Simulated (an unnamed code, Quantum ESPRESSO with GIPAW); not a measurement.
# KBF4: NMR parameters from first principles, part 2 of 2

Wanted: NMR shieldings and quadrupolar couplings for each site of KBF4.

Quantum ESPRESSO with GIPAW; PBEsol.

So far. Step 3 (Shieldings): In this run the largest span is that of F(2) (site symmetry 1), with principal values 276.6, 289.6 and 344.8 ppm.

### 4. Field gradients

Level of this step: DFT, PBEsol, plane-wave PAW, default files, scalar-relativistic, field gradients (unnamed code).

11B and 39K have a quadrupole moment, which couples to the field gradient and broadens the lines. The gradient is a property of the ground-state density and needs no response; it is taken from a second code that counts the whole PAW charge. C_Q = eQV_zz/h, with Q = 0.04059 barn for 11B, 0.0603 barn for 39K.

This step: DFT, PBEsol, plane-wave PAW, default files (PAW set soft_2), scalar-relativistic, field gradients (unnamed code), on the same atoms.

Input file input.yaml:

```yaml
crystal:
  lattice:
    - [5.091934, 0.0, 0.0]
    - [-2.100473, 4.685366, 0.0]
    - [-2.321544, -1.744271, 4.431476]
  atoms:
    - { symbol: K, position: [0.9386671649, 0.507711138, 0.3565584634] }
    - { symbol: F, position: [0.3283339086, 0.9613603082, 0.2543279029] }
    - { symbol: F, position: [0.4661704324, 0.8859962893, 0.9050915675] }
    - { symbol: F, position: [0.8216434994, 0.9607273413, 0.3954818885] }
    - { symbol: F, position: [0.3040226782, 0.5104652514, 0.095360379] }
    - { symbol: B, position: [0.4771623164, 0.8277406717, 0.1611787987] }
kpoints:
  mp_grid: { grid: [5, 4, 4] }
scf:
  occupations: { method: fixed }
hamiltonian:
  xc: pbesol
output:
  forces: false
  stress: false
  efg: { quadrupole_moments_barn: { K: 0.0603, B: 0.04059 } }
  write_density: true
  write_potential: true
  elf: true
  volumetric_format: npy
```

The run is started by

```sh
dft run input.yaml --threads 4 --pin off --max-ram 8192MiB --backend cpu --events-out ev --progress --plain --runs-dir out
```

What it wrote:

```text
[... set-up, SCF cycles and energies left out ...]
--- PAW observables at the nuclei: V_zz in 10²¹ V/m², potentials from the cell's mean, atoms counted from 1 ---
  atom   1  K  V_zz =    -1.606350   η = 0.4689   by run symmetry: allowed   C_q = -2.3421 MHz
  atom   2  F  V_zz =   +13.606393   η = 0.1640   by run symmetry: allowed
  atom   3  F  V_zz =   +13.778483   η = 0.1496   by run symmetry: allowed
  atom   4  F  V_zz =   +13.597790   η = 0.1849   by run symmetry: allowed
  atom   5  F  V_zz =   +13.254524   η = 0.0740   by run symmetry: allowed
  atom   6  B  V_zz =    -0.070975   η = 0.7030   by run symmetry: allowed   C_q = -0.0697 MHz
--- Band table (eV; the first three rows and the last of 42) ---
  k-point 0: bands = ["-27.4373", "-24.0097", "-22.5676", "-22.5093", "-22.4542", "-11.1259", "-11.0406", "-11.0284", "-7.6056", "-6.1011", "-6.0440", "-5.9966", "-3.8326", "-3.7917", "-3.1198", "-3.0579", "-3.0057", "-2.3925", "-2.3341", "-2.2212", "5.3724", "9.4166", "9.6773", "9.8259", "10.2424", "10.4419"]
  k-point 1: bands = ["-27.4341", "-24.0098", "-22.5695", "-22.5172", "-22.4556", "-11.1083", "-11.0390", "-11.0123", "-7.5663", "-6.1088", "-6.0574", "-5.9603", "-3.8398", "-3.7707", "-3.2553", "-3.1070", "-3.0182", "-2.4117", "-2.3440", "-2.2062", "6.0425", "9.1062", "9.7022", "9.9328", "10.1248", "10.1716"]
  k-point 2: bands = ["-27.4308", "-24.0099", "-22.5717", "-22.5252", "-22.4566", "-11.0965", "-11.0389", "-10.9878", "-7.5273", "-6.1330", "-6.0532", "-5.9238", "-3.8411", "-3.7491", "-3.4128", "-3.1323", "-3.0306", "-2.4326", "-2.3522", "-2.1941", "7.3786", "7.9694", "9.5545", "9.8161", "9.9979", "10.3037"]
  k-point 41: bands = ["-27.4279", "-24.0027", "-22.5710", "-22.5189", "-22.4837", "-11.0754", "-11.0297", "-10.9912", "-7.4601", "-6.0904", "-6.0741", "-5.9494", "-3.8680", "-3.7584", "-3.3402", "-3.1749", "-3.0974", "-2.4588", "-2.3766", "-2.1947", "6.6733", "8.8182", "9.5036", "9.6426", "10.0671", "10.4998"]

[the lines on potentials at the nuclei are left out]
```

Elapsed: 3.2 s, on 4 threads of AMD EPYC 7R43, shared host; peak memory 0.44 GiB; 11 s of CPU time.

The same from gipaw.x, job efg, which warns that it leaves out the neighbours' augmentation charge. V_zz in 10²¹ V/m²:

```
site  unnamed  gipaw.x  η_Q, first  η_Q, second
   K  -1.606   -1.429        0.47         0.43
F(1)  13.606   14.234        0.16         0.14
F(2)  13.778   14.369        0.15         0.13
F(3)  13.598   14.225        0.18         0.15
F(4)  13.255   13.934        0.07         0.06
   B  -0.071    0.049        0.70         0.62
```

Among gradients over 0.05 the ratio is farthest from one on B, even in sign; the first column is used below.

Among nuclei of half-integer spin the second-order effect is largest for 39K on K (spin 3/2, C_Q -2.34 MHz): at 9.4 T it moves the centre of gravity of the MAS line by -421 ppm from δ_iso, and by a quarter of that at twice the field, by δ_Q = −(3/40)(C_Q/ν0)²(1 + η²/3)[I(I+1) − 3/4]/[I²(2I−1)²] × 10⁶ ppm with ν0 = 18.7 MHz.

### 5. From shieldings to shifts

Covalently bonded atoms count as neighbours within 1.18 times the sum of their radii. Otherwise a cation's neighbours lie within 1.2 times its shortest bond (1.3 for large cations, each anion's radius taken off where they differ), and an anion's are the cations that count it.

```
site  atom no.  atoms in cell  surroundings     bonds (Å)  σ_iso (ppm)  C_Q (MHz)   η_Q
   K         1              1           KF8  2.63 to 2.97       1224.9      -2.34  0.47
F(1)         2              1  bound to BK2  1.40 to 2.97        302.5          -     -
F(2)         3              1  bound to BK2  1.41 to 2.92        303.7          -     -
F(3)         4              1  bound to BK2  1.41 to 2.68        295.3          -     -
F(4)         5              1  bound to BK2  1.40 to 2.91        309.2          -     -
   B         6              1           BF4  1.40 to 1.41         86.9      -0.07  0.70
```

The 4 F sites spread over 13.9 ppm in shielding, from F(3) (least shielded) to F(4).

Simulated spectrum: 19F MAS at 30 kHz, 18.8 T (753.5 MHz), lines broadened by 2 ppm; the axis counts ppm from the isotropic position of F(4), as −Δσ; rigid lattice, with dipolar and J couplings left out. Its lines over 1.5 % of the strongest:

```
offset (ppm)  area
        53.8  0.02
        45.8  0.06
        39.8  0.02
        13.9  0.53
         6.2  1.00
         0.0  0.53
       -25.9  0.02
       -33.8  0.05
       -39.8  0.02
```

Spinning sidebands lie 39.8 ppm apart.

At this broadening the 4 sites give 3 resolved isotropic lines.

### 6. Outcome

- 11B shielding without shape term: 86.9 ppm
- 11B size of C_Q: 0.07 MHz
- 19F shielding without shape term: 295.3, 302.5, 303.7, 309.2 ppm
- 39K shielding without shape term: 1224.9 ppm
- 39K size of C_Q: 2.34 MHz

In words: 11B has one site (BF4), with isotropic shielding 86.9 ppm (shape term left out) and C_Q -0.07 MHz. A shift needs a reference, δ = σ_ref − σ, fixed on measured compounds; for 11B of this kind at this level too few were at hand, or they scattered too widely about a line, so none is given. No sound run at another cutoff or mesh is at hand, so convergence rests on the f-sum rule and on experience with these files. Groups such as BF4 often reorient fast at room temperature, which averages anisotropies and couplings that this rigid-lattice calculation keeps whole. This build of gipaw.x prints that it is not audited and that its numbers are no references by themselves. It also reports spline_ps as false although the input sets it; why was not traced.

[Banner, clock, file and message-heading lines were taken out of the pw.x and gipaw.x logs.]

[Logs are printed without paths, hosts, clocks, repeated set-up lines and the standing remarks that a program may print on its own settings, such as how far it seeks lower states.]

[Hosts, paths, dates, database ids (printed as entryN), source tags and the programs' standing remarks are cut or masked in the printed files.]

[Where no reference line passes its bar on scatter, no shift is given, so a measured shift of this compound may stand uncompared.]

[This study's Quantum ESPRESSO runs used a patched development version (8.0dev).]
